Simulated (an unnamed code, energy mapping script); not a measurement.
## Spin model of EuO in the rock-salt structure from collinear orders

How strongly do the moments of EuO in the rock-salt structure couple under PBEsol+U (1.98 eV)? The plan is to run several orders and fit a Heisenberg model.

Method: PBEsol with U = 1.98 eV on Eu f, ortho-atomic projectors; plane waves, U on orthogonalised atomic orbitals unless named otherwise, collinear spin, no spin–orbit coupling, in the unnamed code.

Experimental background.

For EuO, rock salt (literature value, 300 K), “Epitaxy, stoichiometry, and magnetic properties of Gd-doped EuO films on YSZ (001)” (2009, arxiv:0903.1632) quotes earlier work: lattice constant a (cubic lattice constant) 5.144 Å [Literature value at room temperature, quoted for substrate matching].

“Growth of EuO single crystals at reduced temperatures” (2016, arxiv:1611.07465) quotes from earlier work for EuO, rock salt (undoped EuO, earlier literature): ordering temperature (Curie temperature of pristine EuO) 69 K [literature value quoted for comparison].

### 1. Starting point

The structure is cubic, space group Fm-3m (No. 225). The conventional cell has a = 5.085 Å, b = 5.085 Å, c = 5.085 Å, α = 90.00°, β = 90.00°, γ = 90.00°. Eu has 6 O at 2.54 Å nearest. O has 6 Eu at 2.54 Å nearest. rocksalt prototype, lattice guessed from radii. Farther neighbours and most contacts between anions are not listed.

This cell was built for the study (rocksalt prototype, lattice guessed from radii), not taken from an experiment; the compound need not form in this structure.

The cell was relaxed beforehand in the unnamed code under PBEsol with U = 6 eV on Eu f, ortho-atomic projectors, from parallel moments.

A Hubbard U penalises fractional filling of the shell. It raises the cost of virtual hops to the neighbours, so couplings that rest on such hops usually weaken.

### 2. Probe run

One run in the crystal's own cell, under PBEsol with U = 4.8 eV on Eu f, ortho-atomic projectors, shows which elements keep a moment. Transition or f elements with 0.3 μB or more enter the spin model; moments induced on other atoms do not.

input.yaml

```yaml
crystal:
  lattice:
    - [0.0, 2.54273306, 2.54273306]
    - [2.54273306, 0.0, 2.54273306]
    - [2.54273306, 2.54273306, 0.0]
  atoms:
    - { symbol: Eu, position: [0.0, 0.0, 0.0], spin: 7.0 }
    - { symbol: O, position: [0.5, 0.5, 0.5] }
magnetization:
  spin_polarized: true
kpoints:
  mp_grid: { grid: [9, 9, 9] }
hamiltonian:
  xc: pbesol
  hubbard:
    sites: [{ species: Eu, l: f, u_eff: 4.8 }]
    projectors: ortho-atomic
scf:
  occupations: { method: fermi_dirac, width: 0.05 }
output:
  eigenvalues: true
```

The run is started by

```console
> dft run input.yaml --threads 4 --pin off --max-ram 8192MiB --backend cpu --events-out ev --progress --plain --runs-dir out
```

Numbers of over 12 decimals in the logs are rounded to 6 here.

The log of the run:

```text
Engine: dft, aarch64-unknown-linux-gnu
Pseudopotentials: kind: paw
Pseudopotential: Eu, paw, valence charge 17, recommended cutoff 420 eV (normal), Eu.paw
Pseudopotential: O, paw, valence charge 6, recommended cutoff 420 eV (normal), O.paw
Functional definition: PBEsol
  exchange = pbesol_x
  correlation = pbesol_c
Crystal: 2 atoms, lattice volume = 32.880 Å³
Basis set: ecut = 420 eV, 645 PW (Γ)
Bands: 22, of which v1, the nominal top of the filled ones, is band 12 counted from 1 (11 counted from 0)
Symmetry: 48 space group operations
Space group: Fm-3m (ITA 225), of the structure as read, at distance tolerance 3.2e-5 Å
Magnetic group: BNS 225.116 (UNI 1618), of the structure as read, at distance tolerance 3.2e-5 Å
k-points: 35 of 729
Non-local potential: Eu, projectors of the file, l = 0: 3, l = 1: 2, l = 2: 2, l = 3: 3
Non-local potential: O, projectors of the file, l = 0: 2, l = 1: 2, l = 2: 1
PAW form: soft (Blöchl's): semilocal exchange-correlation on the pseudo side does not see the compensation charge
PAW frozen core: Eu, regenerated for the run's functional, and the local potential with it (the file was generated under x = pbe(κ = 0.804, μ = 0.219515), c = pbe(β = 0.066725))
PAW frozen core: O, regenerated for the run's functional, and the local potential with it (the file was generated under x = pbe(κ = 0.804, μ = 0.219515), c = pbe(β = 0.066725))
PAW one-centre angular grid: Eu, 590 points (default); XC on 64 Gauss nodes
PAW one-centre angular grid: O, 110 points (default); XC on 64 Gauss nodes
Initial density: superposition of atomic densities (chi_scale 0.1, normalization cell)
Initial wavefunctions: pseudopotential atomic-orbital guess
Functional: x = pbesol(κ = 0.804, μ = 0.123457), c = pbesol(β = 0.046)
SCF iter   1: F=—  HF=-9227.937696 eV  |F-HF|=—  |Δ(HF+E_count)|=         —  Δρ=7.00e-2 (↑7.00e-2 ↓6.73e-2)  dr2=5.06e0  dr2_m=3.98e-1  M=6.921 μB ∫|m|=6.985 μB  β_m=0.30  ethr=3.10e-3  ⟨swp⟩=5.6  Hψ=6718  notcnv=0  defer=20
preconditioner: auto → Kerker (q_TF=auto, 2.571 Å⁻¹)  [metal: Δε(μ)=0.104 eV  Ē_g=16.405 eV  σ=0.050 eV  W_gap=0.43  n_scr=14 (ndim 8)  ℏωp=29.7 eV  f_vac=0.000  D(μ)=0.38/eV (n_scr^D=0)]
spin=Collinear: Kerker preconditioning applied to the charge; magnetization (m = ρ↑ − ρ↓) channel mixes plain (no charge-response kernel on spin).
SCF iter   2: F=—  HF=-9227.254586 eV  |F-HF|=—  |Δ(HF+E_count)|=   6.83e-1  Δρ=3.96e-2 (↑3.96e-2 ↓3.74e-2)  dr2=1.37e0  dr2_m=1.95e-1  M=6.952 μB ∫|m|=7.057 μB  β_m=0.45  ethr=3.10e-3  ⟨swp⟩=2.6  Hψ=3339  notcnv=0
SCF iter   3: F=—  HF=-9227.757431 eV  |F-HF|=—  |Δ(HF+E_count)|=   5.03e-1  Δρ=2.44e-2 (↑2.44e-2 ↓1.48e-2)  dr2=2.91e-1  dr2_m=4.00e-2  M=6.999 μB ∫|m|=7.165 μB  β_m=0.73  ethr=3.10e-3  ⟨swp⟩=3.0  Hψ=2940  notcnv=0
[...]
preconditioner: auto → Kerker (q_TF=auto, 2.571 Å⁻¹)  [metal: Δε(μ)=0.093 eV  Ē_g=15.671 eV  σ=0.050 eV  W_gap=0.38  n_scr=14 (ndim 8)  ℏωp=29.7 eV  f_vac=0.000  D(μ)=0.13/eV (n_scr^D=0)]
spin=Collinear: Kerker preconditioning applied to the charge; magnetization (m = ρ↑ − ρ↓) channel mixes plain (no charge-response kernel on spin).
SCF iter   3: F=—  HF=-9228.034167 eV  |F-HF|=—  |Δ(HF+E_count)|=   2.33e-4  Δρ=2.05e-4 (↑2.05e-4 ↓1.60e-4)  dr2=5.00e-5  dr2_m=3.26e-7  M=7.000 μB ∫|m|=7.213 μB  β_m=0.32  ethr=7.06e-8  ⟨swp⟩=2.5  Hψ=2947  notcnv=0
SCF iter   4: F=—  HF=-9228.034157 eV  |F-HF|=—  |Δ(HF+E_count)|=   9.93e-6  Δρ=1.12e-4 (↑6.55e-5 ↓1.12e-4)  dr2=7.80e-6  dr2_m=1.11e-6  M=7.000 μB ∫|m|=7.213 μB  β_m=0.66  ethr=7.06e-8  ⟨swp⟩=2.2  Hψ=2167  notcnv=0
SCF iter   5: F=—  HF=-9228.034156 eV  |F-HF|=—  |Δ(HF+E_count)|=   1.12e-6  Δρ=7.03e-5 (↑7.03e-5 ↓2.23e-5)  dr2=7.29e-7  dr2_m=4.48e-7  M=7.000 μB ∫|m|=7.214 μB  β_m=0.83  ethr=3.39e-8  ⟨swp⟩=2.1  Hψ=2274  notcnv=0
SCF iter   6: F=-9228.034156 eV  HF=-9228.034156 eV  |F-HF|=4.26e-9  |Δ(HF+E_count)|=   4.27e-7  Δρ=5.97e-6 (↑5.97e-6 ↓5.41e-6)  dr2=8.67e-9  dr2_m=5.47e-9  M=7.000 μB ∫|m|=7.214 μB  ethr=4.35e-10  ⟨swp⟩=2.5  Hψ=5805  notcnv=0
SCF 1 converged in 6 iterations: F = -9228.034156 eV  dr2 = 8.67e-9
[...]
SCF converged after 15 iterations (9 of them in the search for the orbital order of the open f shells)
Magnetization: 7.0000 μB (15.0000 up, 8.0000 down)
Absolute magnetization: 7.2139 μB (∫|ρ↑−ρ↓|, with the PAW one-centre terms)
Spin contamination: 0.0161 ħ² per cell (⟨S²⟩ above its minimum at these occupations)
Per-site moments (μB) at R_I (Å): [(6.716094, 1.048877), (-0.091945, 1.048877)]
Free energy (F): -9228.034156 eV
Harris-Foulkes:  -9228.034156 eV  (|F-HF|=4.26e-9)
Internal energy: -9228.032747 eV  (E = F + TS)
E sigma→0 (E₀):  -9228.033451 eV
Entropy (-TS):   -0.001410 eV (-0.705 meV/atom)
Fermi energy:    13.523659 eV
--- Per-component energies (eV) ---
  E_band       = 65.648632
  E_kinetic    = 528.491849
  E_local      = -1923.139607  (includes V_loc(G=0)·N_el)
  E_nonlocal   = 527.309363
  E_hartree    = 754.224072
  E_xc         = -250.450182
  E_vxc        = -298.100284  (∫ρ·V_xc dr)
  E_hubbard    = 0.309454  (on-site DFT+U / exact-exchange correction)
  E_vhub       = -15.976126  (the Hubbard potential's part of the band-sum identity)
  E_paw        = -6441.067266  (= ΣΔE_a)
  E_vpaw       = -261.389404  (= ΣTr[D̂ρ^β])
  E_aug_tail   = 0.002426  (compensation charges beyond the density's cutoff)
  E_ewald      = -2424.334974
  E_core_change = 0.622119  (= ΣΔE_core)
  E_smearing   = -0.001410  (= −TS)
  E_closure    = -0.000000  (closes the sum)
  Σ components = -9228.034156   (vs F -9228.034156, Δ=0.00e0)
--- Band table (eV; the first three rows and the last of 70) ---
  k-point 0 ↑: bands = [... 8 lower, 12.3935, 12.8693, 12.8693, 12.8693, 13.5286, 13.5286, 13.5286, 14.2555, ... 6 higher]
  k-point 1 ↑: bands = [... 8 lower, 12.4036, 12.8210, 12.8210, 12.8705, 13.3190, 13.3910, 13.3910, 14.9317, ... 6 higher]
  k-point 2 ↑: bands = [... 8 lower, 12.4401, 12.7214, 12.7214, 12.8735, 13.0695, 13.1372, 13.1372, 16.2862, ... 6 higher]
  k-point 34 ↓: bands = [... 8 lower, 16.4777, 17.5903, 20.0908, 21.7442, 21.7651, 21.9241, 22.2011, 22.2354, ... 6 higher]
Occupation matrices written to <dir>
```

It took 2.4 s on 4 threads of Arm Neoverse V2, shared host; peak memory 0.39 GiB; 7.8 s of CPU time.

Spin moment in the sphere by atom:

```csv
atom,spin moment in the sphere (μB)
Eu1,6.72
O2,-0.09
```

The run ends ferromagnetic; Eu carries the moments.

### 3. A run to fix the orbital filling

A corrected shell can settle in several orbital fillings. One parallel run, with an occupation width a fifth wider than the orders use, therefore is to supply the occupation matrices. All orders start from them.

input.yaml, the sections that differ from step 2:

```yaml
kpoints:
  mp_grid: { grid: [13, 13, 13] }
hamiltonian:
  xc: pbesol
  hubbard:
    sites: [{ species: Eu, l: f, u_eff: 1.98 }]
    projectors: ortho-atomic
scf:
  occupations: { method: fermi_dirac, width: 0.06 }
# crystal, magnetization, output: as in step 2
```

The log of the run:

```text
[...]
Crystal: 2 atoms, lattice volume = 32.880 Å³
Basis set: ecut = 420 eV, 645 PW (Γ)
Bands: 19, of which v1, the nominal top of the filled ones, is band 12 counted from 1 (11 counted from 0)
Symmetry: 48 space group operations
[...]
k-points: 84 of 2197
[...]
Starting moments: Σ|m| = 7 μB on 1 of 2 sites
[...]
SCF iter   1: F=—  HF=-9227.087210 eV  |F-HF|=—  |Δ(HF+E_count)|=         —  Δρ=3.42e-1 (↑3.42e-1 ↓2.77e-1)  dr2=5.66e0  dr2_m=2.80e1  M=7.000 μB ∫|m|=7.208 μB  β_m=1.00  ethr=3.10e-3  ⟨swp⟩=5.6  Hψ=13048  notcnv=0
[...]
SCF iter   4: F=—  HF=-9225.568442 eV  |F-HF|=—  |Δ(HF+E_count)|=    3.10e0  Δρ=1.49e-2 (↑1.49e-2 ↓8.21e-3)  dr2=3.33e-2  dr2_m=3.05e-2  M=6.954 μB ∫|m|=7.161 μB  β_m=0.30  ethr=7.93e-4  ⟨swp⟩=3.2  Hψ=7335  notcnv=0  defer=159
[...]
spin-set hold released at iteration 4 (site moments contracting): the magnetisation degrees of freedom join the quasi-Newton model from the next iteration; the mixer history was flushed
SCF iter   5: F=—  HF=-9227.003191 eV  |F-HF|=—  |Δ(HF+E_count)|=    1.43e0  Δρ=9.31e-3 (↑6.05e-3 ↓9.31e-3)  dr2=4.74e-2  dr2_m=4.85e-3  M=6.993 μB ∫|m|=7.199 μB  β_m=0.65  ethr=1.45e-4  ⟨swp⟩=2.5  Hψ=7185  notcnv=0  defer=163
[...]
SCF iter  14: F=-9228.274040 eV  HF=-9228.274040 eV  |F-HF|=3.27e-10  |Δ(HF+E_count)|=   2.68e-8  Δρ=2.46e-6 (↑2.46e-6 ↓1.06e-6)  dr2=1.54e-9  dr2_m=7.07e-10  M=6.993 μB ∫|m|=7.205 μB  ethr=4.35e-10  ⟨swp⟩=3.1  Hψ=8370  notcnv=0
SCF 1 converged in 14 iterations: F = -9228.274040 eV  dr2 = 1.54e-9
[...]
SCF converged after 14 iterations
Magnetization: 6.9926 μB (14.9963 up, 8.0037 down)
Absolute magnetization: 7.2055 μB (∫|ρ↑−ρ↓|, with the PAW one-centre terms)
[...]
Per-site moments (μB) at R_I (Å): [(6.648767, 1.048877), (-0.089175, 1.048877)]
Free energy (F): -9228.274040 eV
[...]
Internal energy: -9228.265425 eV  (E = F + TS)
E sigma→0 (E₀):  -9228.269732 eV
Entropy (-TS):   -0.008615 eV (-4.307 meV/atom)
Fermi energy:    14.136340 eV
[...]
--- Band table (eV; the first three rows and the last of 168) ---
  k-point 0 ↑: bands = [... 8 lower, 13.2408, 13.6938, 13.6938, 13.6938, 14.1483, 14.1483, 14.1483, 14.1697, ... 3 higher]
  k-point 1 ↑: bands = [... 8 lower, 13.2379, 13.6678, 13.6678, 13.6943, 14.0249, 14.0945, 14.0945, 14.5499, ... 3 higher]
  k-point 2 ↑: bands = [... 8 lower, 13.2360, 13.6062, 13.6062, 13.6959, 13.9038, 13.9751, 13.9751, 15.3435, ... 3 higher]
  k-point 83 ↓: bands = [... 8 lower, 16.5324, 17.2587, 19.9090, 19.9764, 19.9806, 20.1021, 20.2358, 20.3290, ... 3 higher]
Occupation matrices written to <dir>
```

Wall time 2.4 s (4 threads); peak memory 0.43 GiB.

Numbers from this step:

- final state: ferromagnetic
- electrons in the corrected shells: 6.835 e
- largest moment: 6.649 μB

### 4. Parallel start in cell A (4 atoms)

The parallel order is the zero of energy for this cell and mesh.

input.yaml

```yaml
crystal:
  lattice:
    - [0.0, -2.54273306, -2.54273306]
    - [0.0, 2.54273306, -2.54273306]
    - [5.08546612, 0.0, 0.0]
  atoms:
    - { symbol: Eu, position: [0.5, 0.5, 0.5], spin: 7.0 }
    - { symbol: Eu, position: [0.0, 0.0, 0.0], spin: 7.0 }
    - { symbol: O, position: [0.5, 0.5, 0.0] }
    - { symbol: O, position: [0.0, 0.0, 0.5] }
magnetization:
  spin_polarized: true
kpoints:
  mp_grid: { grid: [11, 11, 8] }
hamiltonian:
  xc: pbesol
  hubbard:
    sites:
      - { species: Eu, l: f, u_eff: 1.98 }
      - { site: 0, l: f, u_eff: 1.98, starting_ns: [{ spin: up, occupation_matrix: eu1_major }, { spin: down, occupation_matrix: eu1_minor }] }
      - { site: 1, l: f, u_eff: 1.98, starting_ns: [{ spin: up, occupation_matrix: eu1_major }, { spin: down, occupation_matrix: eu1_minor }] }
    projectors: ortho-atomic
    occupation_matrices:
      eu1_major:
        matrix:
          - [0.962, 0.0, 0.0, 0.0, 0.0, 0.0, 0.0]
          - [0.0, 0.976, 0.0, 0.0, 0.0, 0.011, 0.0]
          - [0.0, 0.0, 0.976, 0.0, 0.0, 0.0, -0.011]
          - [0.0, 0.0, 0.0, 0.984, 0.0, 0.0, 0.0]
          - [0.0, 0.0, 0.0, 0.0, 0.968, 0.0, 0.0]
          - [0.0, 0.011, 0.0, 0.0, 0.0, 0.97, 0.0]
          - [0.0, 0.0, -0.011, 0.0, 0.0, 0.0, 0.97]
      eu1_minor:
        matrix:
          - [0.007, 0.0, 0.0, 0.0, 0.0, 0.0, 0.0]
          - [0.0, 0.004, 0.0, 0.0, 0.0, -0.002, 0.0]
          - [0.0, 0.0, 0.004, 0.0, 0.0, 0.0, 0.002]
          - [0.0, 0.0, 0.0, 0.003, 0.0, 0.0, 0.0]
          - [0.0, 0.0, 0.0, 0.0, 0.001, 0.0, 0.0]
          - [0.0, -0.002, 0.0, 0.0, 0.0, 0.005, 0.0]
          - [0.0, 0.0, 0.002, 0.0, 0.0, 0.0, 0.005]
scf:
  occupations: { method: fermi_dirac, width: 0.05 }
output:
  eigenvalues: true
  write_density: true
  write_potential: true
  elf: true
  volumetric_format: npy
```

The log of the run:

```text
Warning: crystal.symmetry: narrowed to the stabiliser of the occupation matrices — unitary ops 32 → 16; lowered by the specified shells (site 0, l: f), (site 1, l: f); largest admitted image defect 4.4e-16, smallest excluded 5.6e-4 — at a rounding scale rather than a splitting's, so precision (not physics) most likely lowered the group: (i) a fixed point transcribed at too few decimals — re-emit the block at full precision (to 7 decimals or more, rounded to nearest) from a symmetrised source (a converged report's `n_mat` / `n_mat_spinor`) (of a frozen-density pass: in the run whose state it reads); [rest of the remark cut]
[...]
Crystal: 4 atoms, lattice volume = 65.760 Å³
Basis set: ecut = 420 eV, 1281 PW (Γ)
Bands: 36, of which v1, the nominal top of the filled ones, is band 23 counted from 1 (22 counted from 0)
Symmetry: 16 space group operations
k-points: 180 of 968
[...]
Starting moments: Σ|m| = 14 μB on 2 of 4 sites
[...]
SCF iter   1: F=—  HF=-18454.187650 eV  |F-HF|=—  |Δ(HF+E_count)|=         —  Δρ=3.43e-1 (↑3.43e-1 ↓2.77e-1)  dr2=1.14e1  dr2_m=5.60e1  M=14.000 μB ∫|m|=14.416 μB  β_m=1.00  ethr=3.10e-3  ⟨swp⟩=5.5  Hψ=48232  notcnv=0
[...]
SCF iter  11: F=—  HF=-18456.516620 eV  |F-HF|=—  |Δ(HF+E_count)|=   2.89e-2  Δρ=4.69e-4 (↑2.42e-4 ↓4.69e-4)  dr2=1.06e-4  dr2_m=5.01e-5  M=13.987 μB ∫|m|=14.413 μB  β_m=0.30  ethr=4.30e-9  ⟨swp⟩=3.5  Hψ=33518  notcnv=0  defer=668
[...]
spin-set hold released at iteration 11 (settled: charge residual and site-moment steps within their bounds): the magnetisation degrees of freedom join the quasi-Newton model from the next iteration; the mixer history was flushed
SCF iter  12: F=—  HF=-18456.530881 eV  |F-HF|=—  |Δ(HF+E_count)|=   1.43e-2  Δρ=4.88e-4 (↑2.52e-4 ↓4.88e-4)  dr2=4.79e-5  dr2_m=7.59e-5  M=13.987 μB ∫|m|=14.413 μB  β_m=0.64  ethr=4.30e-9  ⟨swp⟩=3.2  Hψ=30615  notcnv=0  defer=668
[...]
SCF iter  18: F=-18456.545366 eV  HF=-18456.545366 eV  |F-HF|=2.22e-9  |Δ(HF+E_count)|=   6.97e-9  Δρ=2.47e-6 (↑2.47e-6 ↓2.03e-6)  dr2=1.36e-9  dr2_m=2.48e-9  M=13.988 μB ∫|m|=14.414 μB  ethr=5.33e-11  ⟨swp⟩=1.3  Hψ=34000  notcnv=0
SCF 1 converged in 18 iterations: F = -18456.545366 eV  dr2 = 1.36e-9
[...]
SCF converged after 18 iterations
an eigenvalue changed by more than its tolerance at an iteration that met the thresholds in force, so the SCF went on 1 time: the last check found none over its tolerance
Magnetization: 13.9876 μB (29.9938 up, 16.0062 down)
Absolute magnetization: 14.4144 μB (∫|ρ↑−ρ↓|, with the PAW one-centre terms)
[...]
Per-site moments (μB) at R_I (Å): [(6.649673, 1.048877), (6.649673, 1.048877), (-0.089391, 1.048877), (-0.089391, 1.048877)]
Free energy (F): -18456.545366 eV
[...]
Internal energy: -18456.534291 eV  (E = F + TS)
E sigma→0 (E₀):  -18456.539829 eV
Entropy (-TS):   -0.011075 eV (-2.769 meV/atom)
Fermi energy:    14.123120 eV
[...]
--- Specified on-site occupations, and those of the state reported ---
  electrons in the specified blocks: 13.6700 specified, 13.6730 found
  site 1 (l=f) ↓: largest change of an orbital's occupation 0.0009; electrons 0.0290 specified, 0.0295 found; spectral distance 0.0015
[...]
site 0 (l=f) ↑: largest change of an orbital's occupation 0.0007; electrons 6.8060 specified, 6.8070 found; spectral distance 0.0009
[...]
--- Band table (eV; the first three rows and the last of 360) ---
  k-point 0 ↑: bands = [... 19 lower, 13.5576, 13.5711, 13.5711, 13.6599, 13.6987, 13.6989, 13.6989, 14.0005, ... 9 higher]
  k-point 1 ↑: bands = [... 19 lower, 13.5579, 13.5675, 13.5675, 13.6814, 13.6814, 13.6873, 13.7050, 14.0003, ... 9 higher]
  k-point 2 ↑: bands = [... 19 lower, 13.5601, 13.5601, 13.5716, 13.6385, 13.6385, 13.6559, 13.8545, 13.9124, ... 9 higher]
  k-point 179 ↓: bands = [... 19 lower, 16.9311, 19.9346, 19.9346, 19.9662, 19.9662, 19.9856, 19.9856, 20.1150, ... 9 higher]
Occupation matrices written to <dir>
```

It took 25 s on 4 threads; peak memory 0.93 GiB; 93 s of CPU time.

Spin moment in the sphere by atom:

```csv
atom,spin moment in the sphere (μB)
Eu1,6.65
Eu2,6.65
O3,-0.09
O4,-0.09
```

The run ends ferromagnetic.

Spin density in the ac plane of the conventional cell at fractional y = 0.000, with atoms of Eu and O within 0.2 Å of it.

Ten even steps from '0' (0 e/Å³) to '9' (14 e/Å³), each cell a mean:
```
72000000000015
10000000000001
00000000000000
00000000000000
00000000000000
00000023100000
00000179300000
00000157200000
00000011000000
00000000000000
00000000000000
00000000000000
31000000000002
93000000000017
```
Columns run along a (5.1 Å), rows up along c (5.1 Å), edges of the conventional cell, whose origin can differ from the input's. Atoms in or near the plane, at fractional coordinates: Eu at (0.50, 0.50), Eu at (0.00, 0.00), O at (0.00, 0.50), O at (0.50, 0.00).

ELF in the ac plane of the conventional cell at fractional y = 0.000, with atoms of Eu and O within 0.2 Å of it. It is the smooth field of the valence electrons, not physical close to the nuclei.

Ten even steps from '_' (0.05) to '@' (0.78), each cell a mean:
```
==%%%%::==@@%%##@@##..++@@**
@@@@++..--%%@@@@@@++..--%%@@
++==..__..--====--::____--++
::..______..::::..______....
%%**--__..++%%%%##--__::++##
@@@@**..==@@%%##@@##..--@@@@
++@@##..++@@==..##%%::==@@##
##@@##..++@@**==%%%%::==@@%%
@@@@++..--%%@@@@@@++..--%%@@
==--::____--++++==..__..--==
::..______....::..______..::
%%##--__::++##%%**--__..++%%
##@@##..--@@@@@@@@**..==@@%%
..##%%::==@@##++@@##..++@@==
```
Columns run along a (5.1 Å), rows up along c (5.1 Å), edges of the conventional cell, whose origin can differ from the input's. Atoms in or near the plane, at fractional coordinates: Eu at (0.50, 0.50), Eu at (0.00, 0.00), O at (0.00, 0.50), O at (0.50, 0.00).

[end of part 1 of 3]

[Logs and program files are shortened in this print: banners, set-up blocks, solver, clock and traceback lines can be left out without a mark of their own.]

[Logs are printed without paths, hosts, clocks, repeated set-up lines and the standing remarks that a program may print on its own settings, such as how far it seeks lower states.]

[Hosts, paths, dates, database ids (printed as entryN), source tags and the programs' standing remarks are cut or masked in the printed files.]

[Where a cell is said to come from a database of computed structures, the database is the Materials Project.]
